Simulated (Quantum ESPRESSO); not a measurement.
# CaSe (Fm-3m): phonons against volume, part 2 of 8

Aim: how the vibrations of CaSe shift with volume, and the expansion that follows.

Experimental results on record:
- heat capacity C_P per formula unit 48.1 J/mol/K near room temperature (given in “High-Throughput Prediction of Finite-Temperature Properties using the Quasi-Harmonic Approximation”, 2016, arXiv:1603.06924)

Quantum ESPRESSO 7.5; DFT PBE, scalar-relativistic, plane waves, GBRV ultrasoft pseudopotentials.

So far. Step 2 (Probe on a coarse mesh): The start is under 1.2 GPa at this level and looks like an insulator or semiconductor on this mesh.

The database entry behind the starting cell differs from later determinations by our own check (0.1 to 0.3 % short, probably kX units), so it need not match the best structure at ambient conditions.

### 3. Relaxation

The vibrations must be taken about the equilibrium of this functional, not about the starting cell, so the structure is relaxed.

Input file relax.in:

```
 &control
    calculation='vc-relax',
    prefix='x',
    outdir='./tmp',
    pseudo_dir='./pseudo',
    tprnfor=.true.,
    tstress=.true.,
    forc_conv_thr=2.0d-05,
    etot_conv_thr=1.0d-07,
    nstep=40,
 /
 &system
    ibrav=0,
    nat=2,
    ntyp=2,
    ecutwfc=40.0,
    ecutrho=240.0,
    occupations='fixed',
    nbnd=10,
 /
 &electrons
    conv_thr=1.0d-11,
    mixing_beta=0.7,
    electron_maxstep=100,
 /
 &ions
 /
 &cell
    press_conv_thr=0.1,
 /
ATOMIC_SPECIES
 Ca     40.0780  Ca.upf
 Se     78.9710  Se.upf
CELL_PARAMETERS angstrom
     0.000000000    2.956000000    2.956000000
     2.956000000    0.000000000    2.956000000
     2.956000000    2.956000000    0.000000000
ATOMIC_POSITIONS crystal
 Ca     0.000000000   0.000000000   0.000000000
 Se     0.500000000   0.500000000   0.500000000
K_POINTS automatic
 8 8 8 0 0 0
```

Run with:

```bash
> OMP_NUM_THREADS=1 mpirun -n 4 pw.x -nk 4 -in relax.in > relax.out
```

The log of the run:

```text
[banner, memory and clock lines left out]
Program PWSCF v.7.5

     Message from routine setup:
     using ibrav=0 with symmetry is DISCOURAGED, use correct ibrav instead

     G-vector sticks info

     bravais-lattice index     =            0
     lattice parameter (alat)  =       7.8998  a.u.
     unit-cell volume          =     348.6100 (a.u.)^3
     number of atoms/cell      =            2
     number of atomic types    =            2
     number of electrons       =        16.00
     number of Kohn-Sham states=           10
     kinetic-energy cutoff     =      40.0000  Ry
     charge density cutoff     =     240.0000  Ry
     scf convergence threshold =      1.0E-11
     mixing beta               =       0.7000
     number of iterations used =            8  plain     mixing
     energy convergence thresh.=      1.0E-07
     force convergence thresh. =      2.0E-05
     press convergence thresh. =      1.0E-01
     Exchange-correlation= SLA  PW   PBE  PBE
                           (   1   4   3   4   0   0   0)
     nstep                     =           40

     celldm(1)=   7.899840  celldm(2)=   0.000000  celldm(3)=   0.000000
     celldm(4)=   0.000000  celldm(5)=   0.000000  celldm(6)=   0.000000

     crystal axes: (cart. coord. in units of alat)
               a(1) = (   0.000000   0.707107   0.707107 )
               a(2) = (   0.707107   0.000000   0.707107 )
               a(3) = (   0.707107   0.707107   0.000000 )

     reciprocal axes: (cart. coord. in units 2 pi/alat)
               b(1) = ( -0.707107  0.707107  0.707107 )
               b(2) = (  0.707107 -0.707107  0.707107 )
               b(3) = (  0.707107  0.707107 -0.707107 )

     PseudoPot. # 1 for Ca read from file:
     ./pseudo/Ca.upf
     Pseudo is Ultrasoft + core correction, Zval = 10.0
     Using radial grid of  845 points,  6 beta functions with:
                l(1) =   0
                l(2) =   0
                l(3) =   1
                l(4) =   1
                l(5) =   2
                l(6) =   2
     Q(r) pseudized with  8 coefficients,  rinner =    1.500   1.500   1.500
                                                       1.500   1.500

     PseudoPot. # 2 for Se read from file:
     ./pseudo/Se.upf
     Pseudo is Ultrasoft + core correction, Zval =  6.0
     Using radial grid of  877 points,  6 beta functions with:
                l(1) =   0
                l(2) =   0
                l(3) =   1
                l(4) =   1
                l(5) =   2
                l(6) =   2
     Q(r) pseudized with  8 coefficients,  rinner =    1.300   1.300   1.300
                                                       1.300   1.300

     atomic species   valence    mass     pseudopotential
     Ca               10.00    40.07800     Ca( 1.00)
     Se                6.00    78.97100     Se( 1.00)

     48 Sym. Ops., with inversion, found

   Cartesian axes

     site n.     atom                  positions (alat units)
         1        Ca     tau(   1) = (   0.0000000   0.0000000   0.0000000  )
         2        Se     tau(   2) = (   0.7071068   0.7071068   0.7071068  )

     number of k points=    29
                       cart. coord. in units 2pi/alat
        k(    1) = (   0.0000000   0.0000000   0.0000000), wk =   0.0039062
        k(    2) = (   0.0883883   0.0883883  -0.0883883), wk =   0.0312500
        k(    3) = (   0.1767767   0.1767767  -0.1767767), wk =   0.0312500
        k(    4) = (   0.2651650   0.2651650  -0.2651650), wk =   0.0312500
        k(    5) = (  -0.3535534  -0.3535534   0.3535534), wk =   0.0156250
        k(    6) = (   0.1767767   0.0000000   0.0000000), wk =   0.0234375
        k(    7) = (   0.2651650   0.0883883  -0.0883883), wk =   0.0937500
        k(    8) = (   0.3535534   0.1767767  -0.1767767), wk =   0.0937500
        k(    9) = (  -0.2651650  -0.4419417   0.4419417), wk =   0.0937500
        k(   10) = (  -0.1767767  -0.3535534   0.3535534), wk =   0.0937500
        k(   11) = (  -0.0883883  -0.2651650   0.2651650), wk =   0.0937500
        k(   12) = (   0.0000000  -0.1767767   0.1767767), wk =   0.0468750
        k(   13) = (   0.3535534   0.0000000   0.0000000), wk =   0.0234375
        k(   14) = (   0.4419417   0.0883883  -0.0883883), wk =   0.0937500
        k(   15) = (  -0.1767767  -0.5303301   0.5303301), wk =   0.0937500
        k(   16) = (  -0.0883883  -0.4419417   0.4419417), wk =   0.0937500
[...]
Dense  grid:    22075 G-vectors     FFT dimensions: (  40,  40,  40)

     Smooth grid:    11935 G-vectors     FFT dimensions: (  32,  32,  32)

     Initial potential from superposition of free atoms

     starting charge      15.9945, renormalised to      16.0000
     Starting wfcs are   14 randomized atomic wfcs

     per-process dynamical memory:    37.9 Mb

     Self-consistent Calculation

     iteration #  1     ecut=    40.00 Ry     beta= 0.70
     Davidson diagonalization with overlap
     ethr =  1.00E-02,  avg # of iterations =  2.1

     Threshold (ethr) on eigenvalues was too large:
     Diagonalizing with lowered threshold

     Davidson diagonalization with overlap
     ethr =  3.08E-04,  avg # of iterations =  2.3

     total energy              =    -118.81353938 Ry
     estimated scf accuracy    <       0.04498865 Ry

     iteration #  2     ecut=    40.00 Ry     beta= 0.70
     Davidson diagonalization with overlap
     ethr =  2.81E-04,  avg # of iterations =  2.5

     total energy              =    -118.82333584 Ry
     estimated scf accuracy    <       0.00875095 Ry

     iteration #  3     ecut=    40.00 Ry     beta= 0.70
     Davidson diagonalization with overlap
     ethr =  5.47E-05,  avg # of iterations =  2.9

     total energy              =    -118.82541586 Ry
     estimated scf accuracy    <       0.00030842 Ry

     iteration #  4     ecut=    40.00 Ry     beta= 0.70
     Davidson diagonalization with overlap
     ethr =  1.93E-06,  avg # of iterations =  7.5

     total energy              =    -118.82546676 Ry
     estimated scf accuracy    <       0.00005785 Ry

     iteration #  5     ecut=    40.00 Ry     beta= 0.70
     Davidson diagonalization with overlap
     ethr =  3.62E-07,  avg # of iterations =  2.2

     total energy              =    -118.82547885 Ry
     estimated scf accuracy    <       0.00000078 Ry

     iteration #  6     ecut=    40.00 Ry     beta= 0.70
     Davidson diagonalization with overlap
     ethr =  4.88E-09,  avg # of iterations =  9.3

     total energy              =    -118.82548312 Ry
     estimated scf accuracy    <       0.00000078 Ry

     iteration #  7     ecut=    40.00 Ry     beta= 0.70
[...]
PseudoPot. # 2 for Se read from file:
     ./pseudo/Se.upf
     Pseudo is Ultrasoft + core correction, Zval =  6.0
     Using radial grid of  877 points,  6 beta functions with:
                l(1) =   0
                l(2) =   0
                l(3) =   1
                l(4) =   1
                l(5) =   2
                l(6) =   2
     Q(r) pseudized with  8 coefficients,  rinner =    1.300   1.300   1.300
[...]
atomic species   valence    mass     pseudopotential
     Ca               10.00    40.07800     Ca( 1.00)
     Se                6.00    78.97100     Se( 1.00)

     48 Sym. Ops., with inversion, found

   Cartesian axes

     site n.     atom                  positions (alat units)
         1        Ca     tau(   1) = (   0.0000000   0.0000000  -0.0000000  )
         2        Se     tau(   2) = (   0.7125144   0.7125144   0.7125144  )

     number of k points=    29
                       cart. coord. in units 2pi/alat
[...]
k(   22) = (   0.3508701   0.1754351  -0.0000000), wk =   0.0937500
        k(   23) = (  -0.2631526  -0.4385876   0.6140227), wk =   0.1875000
        k(   24) = (  -0.1754351  -0.3508701   0.5263052), wk =   0.0937500
        k(   25) = (  -0.1754351  -0.5263052   0.7017402), wk =   0.0937500
        k(   26) = (  -0.0877175  -0.4385876   0.6140227), wk =   0.1875000
        k(   27) = (   0.0000000  -0.3508701   0.5263052), wk =   0.0937500
        k(   28) = (  -0.7017402   0.1754351   0.0000000), wk =   0.0468750
        k(   29) = (  -0.7017402   0.3508701   0.0000000), wk =   0.0234375

     Dense  grid:    22227 G-vectors     FFT dimensions: (  40,  40,  40)

     Smooth grid:    12051 G-vectors     FFT dimensions: (  36,  36,  36)

     Initial potential from superposition of free atoms

     starting charge      15.9945, renormalised to      16.0000
     Starting wfcs are   14 randomized atomic wfcs

     per-process dynamical memory:    42.1 Mb

     Self-consistent Calculation

[...]
c_bands:  1 eigenvalues not converged
     c_bands:  1 eigenvalues not converged
[...]
total energy              =    -118.82579720 Ry
[...]
iteration #  5     ecut=    40.00 Ry     beta= 0.70
     Davidson diagonalization with overlap
     ethr =  1.94E-07,  avg # of iterations =  2.8

     total energy              =    -118.82580367 Ry
     estimated scf accuracy    <       0.00000047 Ry

     iteration #  6     ecut=    40.00 Ry     beta= 0.70
     Davidson diagonalization with overlap
     ethr =  2.91E-09,  avg # of iterations =  7.5

     total energy              =    -118.82580515 Ry
     estimated scf accuracy    <       0.00000011 Ry

     iteration #  7     ecut=    40.00 Ry     beta= 0.70
     Davidson diagonalization with overlap
     ethr =  6.67E-10,  avg # of iterations =  2.3

     total energy              =    -118.82580517 Ry
     estimated scf accuracy    <          3.3E-10 Ry

     iteration #  8     ecut=    40.00 Ry     beta= 0.70
     Davidson diagonalization with overlap
     ethr =  2.06E-12,  avg # of iterations = 11.8

     total energy              =    -118.82580518 Ry
     estimated scf accuracy    <          2.8E-09 Ry

     iteration #  9     ecut=    40.00 Ry     beta= 0.70
     Davidson diagonalization with overlap
     ethr =  2.06E-12,  avg # of iterations =  3.7

     total energy              =    -118.82580518 Ry
     estimated scf accuracy    <          3.9E-11 Ry

     iteration # 10     ecut=    40.00 Ry     beta= 0.70
     Davidson diagonalization with overlap
     ethr =  2.41E-13,  avg # of iterations =  3.3

     total energy              =    -118.82580518 Ry
     estimated scf accuracy    <          2.9E-13 Ry

     iteration # 11     ecut=    40.00 Ry     beta= 0.70
     Davidson diagonalization with overlap
     ethr =  1.00E-13,  avg # of iterations =  1.1

     total energy              =    -118.82580518 Ry
     estimated scf accuracy    <          1.7E-13 Ry

     iteration # 12     ecut=    40.00 Ry     beta= 0.70
     Davidson diagonalization with overlap
     ethr =  1.00E-13,  avg # of iterations =  1.0

     End of self-consistent calculation

          k = 0.0000 0.0000 0.0000 (  1471 PWs)   bands (ev):

[...]
k = 0.0877 0.0877-0.0877 (  1501 PWs)   bands (ev):

[...]
k = 0.1754 0.1754-0.1754 (  1525 PWs)   bands (ev):

[...]
k = 0.2632 0.2632-0.2632 (  1510 PWs)   bands (ev):

[...]
k = 0.1754 0.0000 0.0000 (  1503 PWs)   bands (ev):

[...]
k = 0.2632 0.0877-0.0877 (  1515 PWs)   bands (ev):

[...]
k = 0.3509 0.1754-0.1754 (  1533 PWs)   bands (ev):

[...]
k = 0.3509 0.0000 0.0000 (  1523 PWs)   bands (ev):

[...]
k = 0.4386 0.0877-0.0877 (  1519 PWs)   bands (ev):

[...]
k =-0.0877-0.4386 0.4386 (  1527 PWs)   bands (ev):

[...]
k =-0.0000-0.3509 0.3509 (  1522 PWs)   bands (ev):

[...]
k = 0.5263 0.0000-0.0000 (  1524 PWs)   bands (ev):

[...]
k =-0.0877-0.6140 0.6140 (  1534 PWs)   bands (ev):

[...]
k =-0.0000-0.5263 0.5263 (  1528 PWs)   bands (ev):

[...]
k =-0.7017 0.0000 0.0000 (  1524 PWs)   bands (ev):

[...]
k = 0.3509 0.1754-0.0000 (  1525 PWs)   bands (ev):

   -34.0285 -15.0745 -15.0375 -15.0253  -5.4969   3.5473   4.8773   4.9353
     9.2330  10.4237

          k =-0.2632-0.4386 0.6140 (  1525 PWs)   bands (ev):

   -34.0268 -15.0927 -15.0453 -15.0297  -5.3415   3.1833   4.4140   4.6988
     9.6849  10.9515

          k =-0.1754-0.3509 0.5263 (  1530 PWs)   bands (ev):

   -34.0261 -15.1006 -15.0470 -15.0326  -5.2750   3.0462   4.2254   4.6113
    10.2533  10.5335

          k =-0.1754-0.5263 0.7017 (  1527 PWs)   bands (ev):

   -34.0261 -15.0855 -15.0489 -15.0405  -5.3588   3.3526   4.5809   4.6686
     8.8073  10.8179

          k =-0.0877-0.4386 0.6140 (  1522 PWs)   bands (ev):

   -34.0254 -15.0834 -15.0613 -15.0428  -5.2940   3.4859   4.0289   4.5271
     9.4688  10.8958

          k = 0.0000-0.3509 0.5263 (  1529 PWs)   bands (ev):

   -34.0257 -15.0838 -15.0639 -15.0369  -5.2864   3.3971   3.9904   4.5369
    10.2936  10.3417

          k =-0.7017 0.1754 0.0000 (  1532 PWs)   bands (ev):

   -34.0251 -15.0852 -15.0537 -15.0500  -5.3258   3.4713   4.4832   4.5066
     8.6532  10.8740

          k =-0.7017 0.3509 0.0000 (  1540 PWs)   bands (ev):

   -34.0251 -15.0694 -15.0694 -15.0529  -5.2845   3.8717   3.8717   4.1790
    10.1859  10.1859

     highest occupied, lowest unoccupied level (ev):     5.8047    7.8813

!    total energy              =    -118.82580518 Ry
     estimated scf accuracy    <          6.7E-15 Ry

     The total energy is the sum of the following terms:
     one-electron contribution =     -29.74349054 Ry
     hartree contribution      =      19.63884482 Ry
     xc contribution           =     -41.71611853 Ry
     ewald contribution        =     -67.00504093 Ry

     convergence has been achieved in  12 iterations

     Forces acting on atoms (cartesian axes, Ry/au):

     atom    1 type  1   force =     0.00000000    0.00000000    0.00000000
     atom    2 type  2   force =     0.00000000   -0.00000000   -0.00000000

     Total force =     0.000000     Total SCF correction =     0.000000

     Computing stress (Cartesian axis) and pressure

          total   stress  (Ry/bohr**3)                   (kbar)     P=        0.01
   0.00000009  -0.00000000  -0.00000000            0.01       -0.00       -0.00
  -0.00000000   0.00000009  -0.00000000           -0.00        0.01       -0.00
  -0.00000000  -0.00000000   0.00000009           -0.00       -0.00        0.01

     XML data file, charge density, pseudopotentials, collected wavefunctions
```

Wall time 18 s (4 MPI ranks of Arm Neoverse V2, shared host); 71 s of CPU time.

Step by step:

| step | energy less that of the first step (eV) | largest force (eV/Å) | volume (Å³) |
| --- | --- | --- | --- |
| 1 | 0.0000 | 0.0000 | 51.66 |
| 2 | -0.0019 | 0.0000 | 51.96 |
| 3 | -0.0033 | 0.0000 | 52.30 |
| 4 | -0.0042 | 0.0000 | 52.80 |
| 5 | -0.0042 | 0.0000 | 52.85 |
| 6 | -0.0042 | 0.0000 | 52.85 |
| 7 | -0.0044 | 0.0000 | 52.85 |

| conventional cell, symmetrised | before | after | change |
| --- | --- | --- | --- |
| a (Å) | 5.912 | 5.957 | +0.8 % |
| b (Å) | 5.912 | 5.957 | +0.8 % |
| c (Å) | 5.912 | 5.957 | +0.8 % |
| volume (Å³/atom) | 25.83 | 26.43 | +2.3 % |

Final coordinates:

```cif
data_structure
_symmetry_space_group_name_H-M 'P 1'
_symmetry_Int_Tables_number 1
_cell_length_a 4.2124
_cell_length_b 4.2124
_cell_length_c 4.2124
_cell_angle_alpha 60.000
_cell_angle_beta 60.000
_cell_angle_gamma 60.000
_cell_volume 52.85
loop_
_atom_site_label
_atom_site_type_symbol
_atom_site_fract_x
_atom_site_fract_y
_atom_site_fract_z
_atom_site_occupancy
Ca1 Ca 0.00000 0.00000 0.00000 1
Se2 Se 0.50000 0.50000 0.50000 1
```

This step gave:

| Item | Value |
| --- | --- |
| volume per atom | 26.43 Å³ |
| pressure | 0.001 GPa |
| gap on the k-mesh | 2.077 eV |

After the last step pw.x solved the final cell once more on a basis chosen for it, which moves the energy without moving the atoms.

(Part 2 of 8 ends here.)

[Logs are printed without paths, hosts, clocks, repeated set-up lines and the standing remarks that a program may print on its own settings, such as how far it seeks lower states.]

[Hosts, paths, dates, database ids (printed as entryN), source tags and the programs' standing remarks are cut or masked in the printed files.]

[A step with changed settings may run another functional than the one named; its input shows which.]

[Of the runs on displaced cells, only some may be shown.]
